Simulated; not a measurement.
# Lattice dynamics of CeH2 (Fm-3m), part 2 of 3

How does CeH2 (Fm-3m) vibrate, and is this structure a minimum?

DFT PBEsol, scalar-relativistic, plane waves, PAW.

So far. Step 5 (The orders compared): The start carried on is the ferromagnetic one. The relaxed cell has a = 5.384 Å (conventional setting).

In doubt: a part-filled 4f shell, where there is one, can sit in one of many states, so energies may not be the lowest and differences between runs may mislead; derivatives with an open 4f shell can jump between states, which bears on forces and vibrations.

### 7. Bringing the structure to rest

The relaxation is repeated from its end on the same settings, as a check that it has come to rest.

input.yaml

```yaml
crystal:
  lattice:
    - [0.0, 2.6919291296, 2.6919291296]
    - [2.6919291296, 0.0, 2.6919291296]
    - [2.6919291296, 2.6919291296, 0.0]
  atoms:
    - { symbol: Ce, position: [0.0, 0.0, 0.0], spin: 0.64 }
    - { symbol: H, position: [0.25, 0.25, 0.25] }
    - { symbol: H, position: [0.75, 0.75, 0.75] }
kpoints:
  mp_grid: { grid: [14, 14, 14] }
hamiltonian:
  xc: pbesol
scf:
  occupations: { method: gaussian, width: 0.1 }
output:
  forces: true
  stress: true
  eigenvalues: true
  populations: true
magnetization:
  spin_polarized: true
relax:
  adjacent_minimum: "off"
  f_tol: 0.005
  max_steps: 80
  cell: { stress_tol: 0.05 }
```

The run is started by

```console
$ dft run input.yaml --threads 4 --pin off --max-ram 14336MiB --backend cpu --events-out ev --progress --plain --runs-dir out
```

Numbers of over 12 decimals in the logs are rounded to 6 here.

Output:

```text
[...]
Crystal: 3 atoms, lattice volume = 39.014 Å³
Basis set: ecut = 420 eV, 749 PW (Γ), exchange–correlation on 54×54×54 points (8 copies of the dense FFT grid, shifted against one another)
Bands: 17, of which v1, the nominal top of the filled ones, is band 7 counted from 1 (6 counted from 0)
Symmetry: 48 space group operations
[...]
- [2.6919291296, 2.6919291296, 0.0]
  atoms:
    - { symbol: Ce, position: [0.0, 0.0, 0.0] }
    - { symbol: H, position: [0.25, 0.25, 0.25] }
    - { symbol: H, position: [0.75, 0.75, 0.75] }
--- Löwdin populations: 3 sites ---
  site symbol       q [e]    m [muB]
     0     Ce     11.7506     0.6968
     1      H      1.1105    -0.0056
     2      H      1.1105    -0.0056
  spilling = 0.002034 (of n_electrons = 14.000000)
[key lines of the parts left out:]
SCF converged after 4 iterations
Magnetization: 0.6893 μB (7.3447 up, 6.6553 down)
Free energy (F): -6517.635758 eV
Fermi energy:    10.962128 eV
P = ⅓ Tr σ = -0.0020 GPa (-0.020 kbar)
```

Elapsed: 5.3 s, on 4 threads of Intel Xeon Platinum 8488C (Sapphire Rapids), shared host; peak memory 0.5 GiB; 18 s of CPU time.

Little changed from the start: no atom moved by 0.005 Å and no cell edge by 0.1 %.

This step gave:

- pressure: -0.001971 GPa

In this step the volume went from 13.00 to 13.00 Å³/atom.

### 8. Tight relaxation

Phonons need a cell at rest on their own settings, so the relaxation is repeated with tight tolerances on forces and stress, using the mesh and the filling of the phonon run that follows.

input.yaml, the sections that differ from step 7:

```yaml
kpoints:
  mp_grid: { grid: [16, 16, 16] }
scf:
  occupations: { method: gaussian, width: 0.15 }
relax:
  adjacent_minimum: "off"
  f_tol: 0.001
  max_steps: 60
  cell: { stress_tol: 0.01 }
# crystal, hamiltonian, output, magnetization: as in step 7
```

Output:

```text
[...]
Crystal: 3 atoms, lattice volume = 39.014 Å³
Basis set: ecut = 420 eV, 749 PW (Γ), exchange–correlation on 54×54×54 points (8 copies of the dense FFT grid, shifted against one another)
Bands: 17, of which v1, the nominal top of the filled ones, is band 7 counted from 1 (6 counted from 0)
Symmetry: 48 space group operations
[...]
- [2.694885, 0, 2.694885]
    - [2.694885, 2.694885, 0]
  atoms:
    - { symbol: Ce, position: [0, 0, 0] }
    - { symbol: H, position: [0.25, 0.25, 0.25] }
    - { symbol: H, position: [0.75, 0.75, 0.75] }
--- Löwdin populations: 3 sites ---
  site symbol       q [e]    m [muB]
     0     Ce     11.7472     0.7341
     1      H      1.1122    -0.0059
     2      H      1.1122    -0.0059
  spilling = 0.002024 (of n_electrons = 14.000000)
[key lines of the parts left out:]
SCF converged after 6 iterations
Magnetization: 0.7262 μB (7.3631 up, 6.6369 down)
Free energy (F): -6517.659952 eV
Fermi energy:    10.918045 eV
P = ⅓ Tr σ = -0.0003 GPa (-0.003 kbar)
```

The job ended after 15 s (4 threads; peak memory 0.57 GiB).

The steps of the relaxation:

```csv
step,energy less that of the first step (eV),largest force component (eV/Å),pressure (GPa),volume (Å³)
1,0.0000,0.0000,0.22,39.01
2,0.0003,0.0000,-0.32,39.33
3,0.0000,0.0000,0.00,39.14
4*,-0.0001,0.0000,0.00,39.14
```

Relaxation steps marked * repeat the geometry before them on a plane-wave basis chosen anew for their cell, so energy and pressure can jump there. Relaxation step 2 was tried and not accepted.

The run keeps the 48 symmetry operations that it works with, so distortions that break them were not tested.

```csv
"conventional cell, symmetrised",before,after,change
a (Å),5.384,5.390,+0.1 %
b (Å),5.384,5.390,+0.1 %
c (Å),5.384,5.390,+0.1 %
volume (Å³/atom),13.00,13.05,+0.3 %
```

The relaxed structure:

```cif
data_structure
_symmetry_space_group_name_H-M 'P 1'
_symmetry_Int_Tables_number 1
_cell_length_a 3.8111
_cell_length_b 3.8111
_cell_length_c 3.8111
_cell_angle_alpha 60.000
_cell_angle_beta 60.000
_cell_angle_gamma 60.000
_cell_volume 39.14
loop_
_atom_site_label
_atom_site_type_symbol
_atom_site_fract_x
_atom_site_fract_y
_atom_site_fract_z
_atom_site_occupancy
Ce1 Ce 0.00000 0.00000 0.00000 1
H2 H 0.25000 0.25000 0.25000 1
H3 H 0.75000 0.75000 0.75000 1
```

Numbers from this step:

* magnetization: 0.7262 μB
* absolute magnetization: 0.7410 μB
* site moments: 0.6079, 0.001779, 0.001779 μB
* pressure: -3.45e-4 GPa
* volume per atom: 13.05 Å³

The forces vanish by symmetry and the pressure is 0.000 GPa, within the tolerances set. The cell now holds 13.05 Å³/atom.

### 9. Zone-centre response

The zone centre comes first: it holds the modes that light can see, as far as symmetry allows. No field response is asked, since the mesh shows no gap.

input.yaml, the sections that differ from step 8:

```yaml
crystal:
  lattice:
    - [0.0, 2.694884561, 2.694884561]
    - [2.694884561, 0.0, 2.694884561]
    - [2.694884561, 2.694884561, 0.0]
  atoms:
    - { symbol: Ce, position: [0.0, 0.0, 0.0], spin: 0.67 }
    - { symbol: H, position: [0.25, 0.25, 0.25] }
    - { symbol: H, position: [0.75, 0.75, 0.75] }
output:
  eigenvalues: true
  populations: true
phonons:
  method: dfpt
# kpoints, hamiltonian, scf, magnetization: as in step 8
# relax: removed
```

Output:

```text
[...]
zone centre: on kpoints.mp_grid the ground state, and the responses unless they are solved on pairs of k-points, stand on 349 of the mesh's 4096 k-points, reduced under 8 symmetry operations, with k and −k counted as one. Each operation leaves every solved displacement unchanged or reverses it
[...]
Crystal: 3 atoms, lattice volume = 39.143 Å³
Basis set: ecut = 420 eV, 749 PW (Γ), exchange–correlation on 54×54×54 points (8 copies of the dense FFT grid, shifted against one another)
Bands: 17, of which v1, the nominal top of the filled ones, is band 7 counted from 1 (6 counted from 0)
Symmetry: 48 space group operations
[...]
k-points: 145 of 4096
[...]
Starting moments: Σ|m| = 0.67 μB on 1 of 3 sites
[...]
SCF 1 converged in 12 iterations: F = -6517.659952 eV  dr2 = 1.71e-9
[...]
a single point of the input's cell can leave the moments in the input for a lower state (scf.lower_state_search): this run first made a single point of its cell. This run's own SCFs start from the density of the state that the single point found, with the moments in the input. The single point stayed on the moments in the input.
k-points: 349 of 4096 (irreducible under 8 space group operations, time reversal used)
[...]
Stability of the state it starts from, as read at its close in the collinear treatment: not read negative (Ritz values of 1 − χ₀K, real part plus size of imaginary part, from 0.45 to 0.53, by its mixing steps under the symmetry group of the SCF that read it); its run was given moments
[...]
SCF iter   7: F=-6517.659952 eV  HF=-6517.659952 eV  |F-HF|=0.00e0  |Δ(HF+E_count)|=  9.09e-13  Δρ=3.18e-8 (↑3.18e-8 ↓6.56e-9)  dr2=4.37e-13  dr2_m=7.33e-14  M=0.726 μB ∫|m|=0.741 μB  ethr=1.00e-12  ⟨swp⟩=3.6  Hψ=38385  notcnv=0
SCF 2 converged in 7 iterations: F = -6517.659952 eV  dr2 = 4.37e-13
DFPT response loops at Γ: preconditioner auto → Kerker (q_TF=auto, 2.299 Å⁻¹) (partly filled bands, converged f_vac=0.004); β = 1.00, the filter's whole step (`scf.mixing.beta` (0.30) is not read by the response loops under this deck's `scf.mixing.preconditioner`; to damp them name `kerker` or `kerker_dos`, under which they read `scf.mixing.beta`, and type it under 1.00, their step now; both keys bind the ground state too); Broyden in place of MSR1
SCF converged after 7 iterations
Magnetization: 0.7262 μB (7.3631 up, 6.6369 down)
Absolute magnetization: 0.7410 μB (∫|ρ↑−ρ↓|, with the PAW one-centre terms)
[...]
Per-site moments (μB) at R_I (Å): [(0.607879, 0.962708), (0.00177891, 0.962708), (0.00177891, 0.962708)]
Free energy (F): -6517.659952 eV
[...]
Internal energy: -6517.578046 eV  (E = F + TS)
E sigma→0 (E₀):  -6517.618999 eV
Entropy (-TS):   -0.081907 eV (-27.302 meV/atom)
Fermi energy:    10.918046 eV
[...]
--- Band table (eV; the first three rows and the last of 698) ---
  k-point 0 ↑: bands = [... 3 lower, -6.0794, 4.1893, 8.2787, 11.0610, 11.0610, 11.0610, 11.3426, 11.3426, ... 6 higher]
  k-point 1 ↑: bands = [... 3 lower, -6.0849, 4.2911, 8.1540, 11.0503, 11.0650, 11.0650, 11.2906, 11.2906, ... 6 higher]
  k-point 2 ↑: bands = [... 3 lower, -6.1005, 4.5718, 7.8595, 11.0209, 11.0771, 11.0771, 11.2028, 11.2028, ... 6 higher]
  k-point 348 ↓: bands = [... 3 lower, -6.2328, 7.1106, 7.1106, 10.2162, 11.2592, 11.5269, 11.5269, 11.5920, ... 6 higher]
--- Phonons (Γ-DFPT): 2 representative perturbations + reference, on 349 of 4096 k-points (Σ response iterations 6) ---
  k mesh reduced under 8 symmetry operations, with k and −k counted as one. Each operation leaves every solved displacement unchanged or reverses it
  ASR residual: 2.477e-5 → 0.000e0 eV/Å²; symmetrization residual: 2.702e-7 eV/Å²
  ASR residual per site (eV/Å²): 2.48e-5 1.35e-6 1.35e-6
  Γ frequencies (cm⁻¹): 0.00 0.00 0.00 906.37 906.37 906.37 1006.16 1006.16 1006.16
  non-analytic LO–TO correction: not included (Born effective charges unavailable; polar crystals: no LO–TO splitting at Γ)
--- Löwdin populations: 3 sites ---
  site symbol       q [e]    m [muB]
     0     Ce     11.7472     0.7341
     1      H      1.1122    -0.0059
     2      H      1.1122    -0.0059
  spilling = 0.002024 (of n_electrons = 14.000000)
```

The job ended after 35 s (4 threads; peak memory 1.4 GiB; 2 min of CPU time).

The column dr2 measures how far the density is from self-consistency, as an energy; F and HF (Harris–Foulkes) agree once it is small.

This step gave:

```
sum-rule residual before enforcement                    : 2.48e-5 eV/Å²
point group                                             : m-3m
highest optical mode at the zone centre (no LO-TO term) : 1006 cm⁻¹
lowest optical zone-centre mode                         : 906.4 cm⁻¹
```

Patterns of degenerate modes are one choice out of their space. The modes at Γ (shares of kinetic energy by element, %):

```csv
mode,frequency (cm⁻¹),symmetry,Ce %,H %
1,0.0,acoustic,99,1
2,0.0,acoustic,99,1
3,0.0,acoustic,99,1
4,906.4,T1u,1,99
5,906.4,T1u,1,99
6,906.4,T1u,1,99
7,1006.2,T2g,0,100
8,1006.2,T2g,0,100
9,1006.2,T2g,0,100
```

Displacements in mode 5 (906.4 cm⁻¹), the largest set to 1:
```
Ce1  0.00  0.00 -0.01
H2   0.00  0.00  1.00
H3   0.00  0.00  1.00
```

Displacements in mode 7 (1006.2 cm⁻¹), the largest set to 1:
```
Ce1  0.00  0.00  0.00
H2  -0.13 -0.67 -1.00
H3   0.13  0.67  1.00
```

Before it was imposed, the acoustic sum rule was missed by 2.5e-5 eV/Å². Small misses are needed for a sound result but don't prove that mesh and cutoff are converged. The lowest optical mode is real, 906 cm⁻¹.

[end of part 2 of 3]

[Logs are printed without paths, hosts, clocks, repeated set-up lines and the standing remarks that a program may print on its own settings, such as how far it seeks lower states.]

[Hosts, paths, dates, database ids (printed as entryN), source tags and the programs' standing remarks are cut or masked in the printed files.]
